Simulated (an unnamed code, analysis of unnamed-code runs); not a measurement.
# Migration in CsBr (Pm-3m): F_Br exchanging with V_Br, charge +1

How high is the barrier when F changes place in CsBr (Pm-3m)? The case: F_Br exchanging with V_Br, charge +1, in a cell of 32 host atoms with 1 site emptied and F put on another atom's site.

Main program and level: unnamed code; plane-wave PAW DFT, PBE; relaxation of all atoms of a defect supercell at fixed charge in a uniform background.

### 1. Set-up

The cell holds 31 atoms: 16 Cs, 14 Br and 1 F. Its edges and angles: a = 12.407 Å, b = 12.407 Å, c = 12.407 Å, α = 60.0°, β = 60.0°, γ = 60.0°. It derives from CsBr (space group Pm-3m). Nearest the centre at fractional (0.500, 0.250, 0.250): F18 at 2.19 Å, Cs17 at 3.10 Å, Cs24 at 3.10 Å, Cs20 at 3.10 Å, Cs2 at 3.10 Å, Br23 at 4.90 Å, Br22 at 4.90 Å, Br27 at 4.90 Å. The cell carries charge +1.

The cell's shortest repeat is 12.4 Å.

### 2. Relaxation of the start point, charge +1

The ends come first: from an unrelaxed start the top is counted from too high an energy, and the barrier comes out too low. Small random displacements break the symmetry of the ideal sites, so that the defect can distort if it gains by it. The charge of +1 is set by the electron count, and a uniform background keeps the cell neutral.

Contents of qp1.start/input.yaml:

```yaml
crystal:
  lattice:
    - [0.0, 8.77293624, 8.77293624]
    - [8.77293624, 0.0, 8.77293624]
    - [8.77293624, 8.77293624, 0.0]
  atoms:
    - { symbol: Cs, position: [0.0, 0.0, 0.0] }
    - { symbol: Cs, position: [0.25, 0.25, 0.25] }
    - { symbol: Br, position: [0.125, 0.125, 0.125] }
    - { symbol: Cs, position: [0.0, 0.0, 0.5] }
    - { symbol: Cs, position: [0.25, 0.25, 0.75] }
    - { symbol: Br, position: [0.125, 0.125, 0.625] }
    - { symbol: Br, position: [0.375, 0.375, 0.875] }
    - { symbol: Cs, position: [0.0, 0.5, 0.0] }
    - { symbol: Cs, position: [0.25, 0.75, 0.25] }
    - { symbol: Br, position: [0.125, 0.625, 0.125] }
    - { symbol: Br, position: [0.375, 0.875, 0.375] }
    - { symbol: Cs, position: [0.0, 0.5, 0.5] }
    - { symbol: Cs, position: [0.25, 0.75, 0.75] }
    - { symbol: Br, position: [0.125, 0.625, 0.625] }
    - { symbol: Br, position: [0.375, 0.875, 0.875] }
    - { symbol: Cs, position: [0.5, 0.0, 0.0] }
    - { symbol: Cs, position: [0.75, 0.25, 0.25] }
    - { symbol: F, position: [0.625, 0.125, 0.125] }
    - { symbol: Br, position: [0.875, 0.375, 0.375] }
    - { symbol: Cs, position: [0.5, 0.0, 0.5] }
    - { symbol: Cs, position: [0.75, 0.25, 0.75] }
    - { symbol: Br, position: [0.625, 0.125, 0.625] }
    - { symbol: Br, position: [0.875, 0.375, 0.875] }
    - { symbol: Cs, position: [0.5, 0.5, 0.0] }
    - { symbol: Cs, position: [0.75, 0.75, 0.25] }
    - { symbol: Br, position: [0.625, 0.625, 0.125] }
    - { symbol: Br, position: [0.875, 0.875, 0.375] }
    - { symbol: Cs, position: [0.5, 0.5, 0.5] }
    - { symbol: Cs, position: [0.75, 0.75, 0.75] }
    - { symbol: Br, position: [0.625, 0.625, 0.625] }
    - { symbol: Br, position: [0.875, 0.875, 0.875] }
total_charge: 1
basis:
  ecutwfc: 420
  xc_grid: 2
hamiltonian:
  xc: pbe
kpoints:
  mp_grid: { grid: [1, 1, 1], shift: [0.25, 0.25, 0.25] }
scf:
  occupations: { method: fixed }
  max_iter: 100
output:
  forces: true
relax:
  f_tol: 0.02
  max_steps: 70
  random_displacement: { amplitude: 0.03, seed: 1649 }
```

Started as:

```console
$ dft run input.yaml --threads 4 --pin off --max-ram 7536MiB --backend cpu --events-out ev --progress --plain --runs-dir out
```

Numbers of over 12 decimals in the logs are rounded to 6 here.

The program printed:

```text
[... repeated set-up lines and file paths are left out, and long positions are rounded to six places ...]
The last accepted step is kept in <dir> (removed where the run ends without a failure and the disk answers)
Engine: dft, aarch64-unknown-linux-gnu
Pseudopotentials: kind: paw
Pseudopotential: Cs, paw, valence charge 9, recommended cutoff 420 eV (normal), Cs.paw
Pseudopotential: Br, paw, valence charge 7, recommended cutoff 420 eV (normal), Br.paw
Pseudopotential: F, paw, valence charge 7, recommended cutoff 420 eV (normal), F.paw
Functional definition: PBE
  parameter kappa = 0.804
  parameter beta = 0.066725
  exchange = pbe_x(kappa = kappa, mu = beta*pi^2/3)
  correlation = pbe_c(beta = beta)
Crystal: 31 atoms, lattice volume = 1350.408 Å³
Basis set: ecut = 420 eV, 26469 PW (Γ), exchange–correlation on 180×180×180 points (8 copies of the dense FFT grid, shifted against one another)
Bands: 155, of which v1, the nominal top of the filled ones, is band 124 counted from 1 (123 counted from 0)
Symmetry: 1 space group operations
k-points: 1
Non-local potential: Cs, projectors of the file, l = 0: 3, l = 1: 2, l = 2: 2, l = 3: 2
Non-local potential: Br, projectors of the file, l = 0: 2, l = 1: 2, l = 2: 2
Non-local potential: F, projectors of the file, l = 0: 2, l = 1: 2, l = 2: 1
PAW form: soft (Blöchl's): semilocal exchange-correlation on the pseudo side does not see the compensation charge
PAW one-centre angular grid: Cs, 194 points (default); XC on 64 Gauss nodes
PAW one-centre angular grid: Br, 110 points (default); XC on 64 Gauss nodes
PAW one-centre angular grid: F, 110 points (default); XC on 64 Gauss nodes
Initial density: superposition of atomic densities (neutral atoms scaled as one to the charged cell's electrons: chi_scale 0, normalization atom), corrected by the library's trained network
Initial wavefunctions: pseudopotential atomic-orbital guess
Functional: x = pbe(κ = 0.804, μ = 0.219515), c = pbe(β = 0.066725)
SCF iter   1: F=—  HF=-130561.700889 eV  |F-HF|=—  |Δ(HF+E_count)|=         —  Δρ=2.53e-3  dr2=1.40e-1  ethr=1.77e-3  ⟨swp⟩=6.0  Hψ=458  notcnv=0  defer=29
preconditioner: auto → Resta (q_TF=auto, 2.057 Å⁻¹)  ε∞=2.8  [insulator: Δε(μ)=3.211 eV  Ē_g=11.173 eV  n_scr=180 (ndim 8)  ℏωp=14.8 eV  f_vac=0.026  ε∞_Penn≈2.8]
SCF iter   2: F=—  HF=-130561.673727 eV  |F-HF|=—  |Δ(HF+E_count)|=   2.72e-2  Δρ=1.33e-3  dr2=3.89e-2  ethr=5.64e-5  ⟨swp⟩=6.0  Hψ=284  notcnv=0  defer=29
SCF iter   3: F=—  HF=-130561.672743 eV  |F-HF|=—  |Δ(HF+E_count)|=   9.84e-4  Δρ=8.73e-4  dr2=1.40e-2  ethr=1.57e-5  ⟨swp⟩=3.0  Hψ=241  notcnv=0  defer=29
SCF iter   4: F=—  HF=-130561.675303 eV  |F-HF|=—  |Δ(HF+E_count)|=   2.56e-3  Δρ=2.15e-4  dr2=1.91e-3  ethr=5.65e-6  ⟨swp⟩=4.0  Hψ=279  notcnv=0  defer=29
SCF iter   5: F=—  HF=-130561.678790 eV  |F-HF|=—  |Δ(HF+E_count)|=   3.49e-3  Δρ=7.20e-5  dr2=2.19e-4  ethr=7.70e-7  ⟨swp⟩=4.0  Hψ=228  notcnv=0  defer=29
SCF iter   6: F=—  HF=-130561.679144 eV  |F-HF|=—  |Δ(HF+E_count)|=   3.54e-4  Δρ=1.84e-5  dr2=1.09e-5  ethr=8.84e-8  ⟨swp⟩=3.0  Hψ=251  notcnv=0  defer=29
SCF iter   7: F=-130561.679138 eV  HF=-130561.679138 eV  |F-HF|=9.10e-8  |Δ(HF+E_count)|=   5.34e-6  Δρ=5.25e-6  dr2=5.48e-7  ethr=4.03e-9  ⟨swp⟩=4.0  Hψ=533  notcnv=0
SCF 1 converged in 7 iterations: F = -130561.679138 eV  dr2 = 5.48e-7
  greatest PAW one-centre occupation: 0.926 electrons in one spin orbital (limit 2), on the F atom at site 17 (counted from 0), in its partial waves of l = 0
relax step   1: F+E_penalty+E_count = -130561.67913839 eV  Δ(F+E_penalty+E_count) = +0.000e0 eV  max|allowed force component| = 3.230e-1 eV/Å  Δτ_max = 0.0000 Å  (7 SCF iters, dr2 threshold 1.00e-5 eV, accepted)
[... the SCF cycles and remarks between the steps are left out from here to the last step ...]
relax step   2: F+E_penalty+E_count = -130562.02824921 eV  Δ(F+E_penalty+E_count) = -3.491e-1 eV  max|allowed force component| = 2.226e-1 eV/Å  Δτ_max = 0.1950 Å  (6 SCF iters, dr2 threshold 6.52e-6 eV, accepted)
relax step   3: F+E_penalty+E_count = -130562.16120867 eV  Δ(F+E_penalty+E_count) = -1.330e-1 eV  max|allowed force component| = 2.194e-1 eV/Å  Δτ_max = 0.1951 Å  (7 SCF iters, dr2 threshold 3.10e-6 eV, accepted)
relax step   4: F+E_penalty+E_count = -130562.24164042 eV  Δ(F+E_penalty+E_count) = -8.043e-2 eV  max|allowed force component| = 2.995e-1 eV/Å  Δτ_max = 0.2000 Å  (6 SCF iters, dr2 threshold 2.29e-5 eV, accepted)
relax step   5: F+E_penalty+E_count = -130562.33581012 eV  Δ(F+E_penalty+E_count) = -9.417e-2 eV  max|allowed force component| = 3.228e-1 eV/Å  Δτ_max = 0.1954 Å  (6 SCF iters, dr2 threshold 8.72e-5 eV, accepted)
relax step   6: F+E_penalty+E_count = -130562.43086068 eV  Δ(F+E_penalty+E_count) = -9.505e-2 eV  max|allowed force component| = 3.094e-1 eV/Å  Δτ_max = 0.1953 Å  (5 SCF iters, dr2 threshold 1.00e-4 eV, accepted)
relax step   7: F+E_penalty+E_count = -130562.53122145 eV  Δ(F+E_penalty+E_count) = -1.004e-1 eV  max|allowed force component| = 2.871e-1 eV/Å  Δτ_max = 0.1955 Å  (5 SCF iters, dr2 threshold 8.79e-5 eV, accepted)
relax step   8: F+E_penalty+E_count = -130562.60974320 eV  Δ(F+E_penalty+E_count) = -7.852e-2 eV  max|allowed force component| = 2.396e-1 eV/Å  Δτ_max = 0.1915 Å  (5 SCF iters, dr2 threshold 7.10e-5 eV, accepted)
relax step   9: F+E_penalty+E_count = -130562.66578670 eV  Δ(F+E_penalty+E_count) = -5.604e-2 eV  max|allowed force component| = 1.781e-1 eV/Å  Δτ_max = 0.1970 Å  (5 SCF iters, dr2 threshold 4.00e-5 eV, accepted)
relax step  10: F+E_penalty+E_count = -130562.70326726 eV  Δ(F+E_penalty+E_count) = -3.748e-2 eV  max|allowed force component| = 1.152e-1 eV/Å  Δτ_max = 0.2000 Å  (6 SCF iters, dr2 threshold 1.75e-5 eV, accepted)
relax step  11: F+E_penalty+E_count = -130562.72463561 eV  Δ(F+E_penalty+E_count) = -2.137e-2 eV  max|allowed force component| = 6.030e-2 eV/Å  Δτ_max = 0.2000 Å  (6 SCF iters, dr2 threshold 5.54e-6 eV, accepted)
relax step  12: F+E_penalty+E_count = -130562.72915773 eV  Δ(F+E_penalty+E_count) = -4.522e-3 eV  max|allowed force component| = 2.110e-2 eV/Å  Δτ_max = 0.1999 Å  (7 SCF iters, dr2 threshold 9.97e-7 eV, accepted)
SCF iter   1: F=—  HF=-130562.734291 eV  |F-HF|=—  |Δ(HF+E_count)|=         —  Δρ=1.03e-3  dr2=1.06e-2  ethr=8.66e-5  ⟨swp⟩=3.0  Hψ=286  notcnv=0  defer=29
SCF iter   2: F=—  HF=-130562.730652 eV  |F-HF|=—  |Δ(HF+E_count)|=   3.64e-3  Δρ=4.30e-4  dr2=1.59e-3  ethr=4.27e-6  ⟨swp⟩=2.0  Hψ=276  notcnv=0  defer=29
SCF iter   3: F=—  HF=-130562.730069 eV  |F-HF|=—  |Δ(HF+E_count)|=   5.84e-4  Δρ=8.36e-5  dr2=3.43e-5  ethr=6.42e-7  ⟨swp⟩=2.0  Hψ=242  notcnv=0  defer=29
SCF iter   4: F=—  HF=-130562.730639 eV  |F-HF|=—  |Δ(HF+E_count)|=   5.70e-4  Δρ=5.29e-5  dr2=2.31e-5  ethr=1.38e-8  ⟨swp⟩=3.0  Hψ=230  notcnv=0  defer=28
SCF iter   5: F=—  HF=-130562.730634 eV  |F-HF|=—  |Δ(HF+E_count)|=   5.14e-6  Δρ=7.20e-6  dr2=6.37e-7  ethr=9.33e-9  ⟨swp⟩=2.0  Hψ=218  notcnv=0  defer=28
SCF iter   6: F=-130562.730634 eV  HF=-130562.730634 eV  |F-HF|=3.09e-8  |Δ(HF+E_count)|=   1.36e-7  Δρ=1.82e-6  dr2=4.97e-8  ethr=4.03e-11  ⟨swp⟩=5.0  Hψ=523  notcnv=0
SCF 13 converged in 6 iterations: F = -130562.730634 eV  dr2 = 4.97e-8
relax step  13: F+E_penalty+E_count = -130562.73063423 eV  Δ(F+E_penalty+E_count) = -1.477e-3 eV  max|allowed force component| = 3.045e-3 eV/Å  Δτ_max = 0.0243 Å  (6 SCF iters, accepted)
SCF converged after 6 iterations
Free energy (F): -130562.730634 eV
Harris-Foulkes:  -130562.730634 eV  (|F-HF|=3.09e-8)
Internal energy: -130562.730634 eV  (E = F + TS)
E sigma→0 (E₀):  -130562.730634 eV
Fermi energy:    2.256909 eV
--- Per-component energies (eV) ---
  E_band       = -1130.308527
  E_kinetic    = 4350.671091
  E_local      = -7927.515814  (includes V_loc(G=0)·N_el)
  E_nonlocal   = 1535.227235
  E_hartree    = 2526.837114
  E_xc         = -6578.593931
  E_vxc        = -3583.966785  (∫ρ·V_xc dr)
  E_paw        = -112719.119951  (= ΣΔE_a)
  E_vpaw       = -558.400813  (= ΣTr[D̂ρ^β])
  E_aug_tail   = 0.002025  (compensation charges beyond the density's cutoff)
  E_ewald      = -11750.238404
  E_smearing   = -0.000000  (= −TS)
  E_closure    = -0.000000  (closes the sum)
  E_deformation_potential = 10.296536  (in the stress; not in F)
  Σ components = -130562.730634   (vs F -130562.730634, Δ=0.00e0)
--- Forces (eV/Å), atoms counted from 1 ---
  atom   1  Cs     0.00045573     0.00051630     0.00021073
  atom   2  Cs     0.00003668    -0.00193774    -0.00156616
  atom   3  Br     0.00302538    -0.00003103     0.00014045
  atom   4  Cs    -0.00039774    -0.00025842     0.00040189
  atom   5  Cs     0.00013786    -0.00033623     0.00043861
  atom   6  Br    -0.00000596     0.00003278     0.00050264
  atom   7  Br     0.00019356     0.00172170    -0.00012218
  atom   8  Cs    -0.00055313     0.00014389    -0.00024937
  atom   9  Cs     0.00024350     0.00060579    -0.00052809
  atom  10  Br     0.00005164     0.00033331    -0.00018052
  atom  11  Br     0.00004075     0.00001746     0.00181182
  atom  12  Cs     0.00006377     0.00044884     0.00055933
  atom  13  Cs    -0.00056987     0.00025717     0.00010613
  atom  14  Br    -0.00021220     0.00038518    -0.00008384
  atom  15  Br    -0.00251461     0.00006706    -0.00024212
  atom  16  Cs     0.00062959    -0.00044115    -0.00047292
  atom  17  Cs     0.00005576     0.00134700     0.00165175
  atom  18  F     -0.00256952     0.00005869    -0.00011395
  atom  19  Br    -0.00250949    -0.00014024     0.00031684
  atom  20  Cs     0.00004088     0.00158317    -0.00128891
  atom  21  Cs     0.00065403    -0.00032965     0.00036028
  atom  22  Br     0.00018209    -0.00051717     0.00008639
  atom  23  Br     0.00000949    -0.00008271    -0.00168358
  atom  24  Cs     0.00010704    -0.00145060     0.00142229
  atom  25  Cs     0.00044979     0.00030476    -0.00021386
  atom  26  Br     0.00019195    -0.00000129    -0.00037932
  atom  27  Br    -0.00014400    -0.00181428     0.00013816
  atom  28  Cs     0.00019977    -0.00039914    -0.00065960
  atom  29  Cs    -0.00052092    -0.00032289    -0.00004278
  atom  30  Br     0.00304403    -0.00001925    -0.00026687
  atom  31  Br     0.00015058     0.00023745    -0.00005441
  max |Σ_I F_I| component: 3.35e-5 eV/Å
--- Relaxed structure (13 steps of the walk, 13 accepted, 0 SCFs on fresh bases) ---
  F+E_penalty+E_count = -130562.73063423 eV   max|allowed force component| = 3.045e-3 eV/Å
  atoms:
    - { symbol: Cs, position: [0.019215, -0.010284, -0.009657] }
    - { symbol: Cs, position: [0.266986, 0.245433, 0.246159] }
    - { symbol: Br, position: [0.128625, 0.120718, 0.121397] }
    - { symbol: Cs, position: [0.004181, 0.001390, 0.490148] }
    - { symbol: Cs, position: [0.248305, 0.241809, 0.761245] }
    - { symbol: Br, position: [0.135632, 0.131022, 0.614738] }
    - { symbol: Br, position: [0.389813, 0.359746, 0.877643] }
    - { symbol: Cs, position: [0.004209, 0.489451, 0.002138] }
    - { symbol: Cs, position: [0.248321, 0.760597, 0.242410] }
    - { symbol: Br, position: [0.135662, 0.614055, 0.131688] }
    - { symbol: Br, position: [0.389805, 0.876978, 0.360413] }
    - { symbol: Cs, position: [-0.010864, 0.501193, 0.501870] }
    - { symbol: Cs, position: [0.260019, 0.745502, 0.746145] }
    - { symbol: Br, position: [0.139212, 0.610468, 0.611065] }
    - { symbol: Br, position: [0.379440, 0.869974, 0.870583] }
    - { symbol: Cs, position: [0.500437, -0.010461, -0.009809] }
    - { symbol: Cs, position: [0.741344, 0.245499, 0.246221] }
    - { symbol: F, position: [0.503868, 0.245779, 0.246454] }
    - { symbol: Br, position: [0.879799, 0.370102, 0.370820] }
    - { symbol: Cs, position: [0.504141, 0.008067, 0.483598] }
    - { symbol: Cs, position: [0.760101, 0.249052, 0.730976] }
    - { symbol: Br, position: [0.618557, 0.131166, 0.614597] }
    - { symbol: Br, position: [0.872736, 0.359899, 0.877530] }
    - { symbol: Cs, position: [0.504163, 0.482888, 0.008747] }
    - { symbol: Cs, position: [0.760095, 0.730312, 0.249744] }
    - { symbol: Br, position: [0.618568, 0.613904, 0.131845] }
    - { symbol: Br, position: [0.872719, 0.876840, 0.360590] }
    - { symbol: Cs, position: [0.508021, 0.501358, 0.501993] }
    - { symbol: Cs, position: [0.748353, 0.745388, 0.746138] }
    - { symbol: Br, position: [0.629003, 0.620922, 0.621571] }
    - { symbol: Br, position: [0.869122, 0.880503, 0.881162] }
```

The job ended after 82 s (4 threads of Arm Neoverse V2, shared host; peak memory 1.6 GiB).

Relaxation path:

| step | energy less that of the first step (eV) | largest force component (eV/Å) |
| --- | --- | --- |
| 1 | 0.0000 | 0.3230 |
| 2 | -0.3491 | 0.2226 |
| 3 | -0.4821 | 0.2194 |
| 4 | -0.5625 | 0.2995 |
| 5 | -0.6567 | 0.3228 |
| 6 | -0.7517 | 0.3094 |
| 7 | -0.8521 | 0.2871 |
| 8 | -0.9306 | 0.2396 |
| 9 | -0.9866 | 0.1781 |
| 10 | -1.0241 | 0.1152 |
| 11 | -1.0455 | 0.0603 |
| 12 | -1.0500 | 0.0211 |
| 13 | -1.0515 | 0.0030 |

The atoms that moved most (Å, from the sites as typed, ahead of the random displacement, the mean shift of all atoms taken out):

| atom | dx | dy | dz | length |
| --- | --- | --- | --- | --- |
| F18 | 2.128 | 0.000 | 0.000 | 2.128 |
| Br14 | -0.247 | 0.000 | 0.000 | 0.247 |
| Cs16 | -0.175 | -0.085 | -0.085 | 0.212 |
| Cs21 | -0.172 | -0.081 | 0.083 | 0.208 |
| Cs25 | -0.172 | 0.084 | -0.081 | 0.208 |
| Cs1 | -0.172 | 0.081 | 0.082 | 0.207 |
| Br7 | -0.108 | 0.150 | -0.001 | 0.185 |
| Br11 | -0.108 | -0.001 | 0.150 | 0.185 |

The relaxed structure:

```xyz
31
Lattice="0.0000 8.7729 8.7729 8.7729 0.0000 8.7729 8.7729 8.7729 0.0000" Properties=species:S:1:pos:R:3 pbc="T T T"
Cs   -0.1749    0.0838    0.0784
Cs    4.3127    4.5018    4.4954
Br    2.1241    2.1934    2.1875
Cs    4.3122    4.3367    0.0489
Cs    8.7997    8.8567    4.2997
Br    6.5425    6.5829    2.3393
Br   10.8555   11.1193    6.5758
Cs    4.3127    0.0557    4.3308
Cs    8.7993    4.3052    8.8512
Br    6.5424    2.3454    6.5772
Br   10.8556    6.5816   11.1134
Cs    8.7998    4.3076    4.3016
Cs   13.0861    8.8270    8.8214
Br   10.7164    6.5821    6.5769
Br   15.2698   10.9664   10.9610
Cs   -0.1778    4.3042    4.2985
Cs    4.3138    8.6638    8.6575
F     4.3183    6.5825    6.5766
Br    6.5001   10.9716   10.9653
Cs    4.3133    8.6654    4.4936
Cs    8.5977   13.0811    8.8532
Br    6.5425   10.8184    6.5773
Br   10.8559   15.3550   10.8138
Cs    4.3131    4.4997    8.6593
Cs    8.5980    8.8593   13.0752
Br    6.5424    6.5833   10.8124
Br   10.8559   10.8197   15.3488
Cs    8.8023    8.8608    8.8552
Cs   13.0851   13.1111   13.1045
Br   10.9003   10.9712   10.9655
Br   15.4550   15.3551   15.3493
```

Neighbours of F18 at the end:

| atom | distance (Å) |
| --- | --- |
| Cs2 | 2.943 |
| Cs17 | 2.943 |
| Cs24 | 2.945 |
| Cs20 | 2.946 |
| Br26 | 4.784 |
| Br22 | 4.784 |
| Br10 | 4.785 |
| Br6 | 4.786 |
| Br11 | 4.790 |
| Br7 | 4.790 |
| Br27 | 4.791 |
| Br23 | 4.791 |

Numbers from this step:

```yaml
free_energy: -130562.7306 eV
largest_move_from_the_ideal_geometry_of_this_structure_a_common_shift_of_the_far_atoms_taken_out: 2.179 Å
```

The relaxation gained 1.051 eV and ended with a largest force component of 0.0030 eV/Å.

(Continued in part 2 of 2.)

[Logs are printed without paths, hosts, clocks, repeated set-up lines and the standing remarks that a program may print on its own settings, such as how far it seeks lower states.]

[Hosts, paths, dates, database ids (printed as entryN), source tags and the programs' standing remarks are cut or masked in the printed files.]
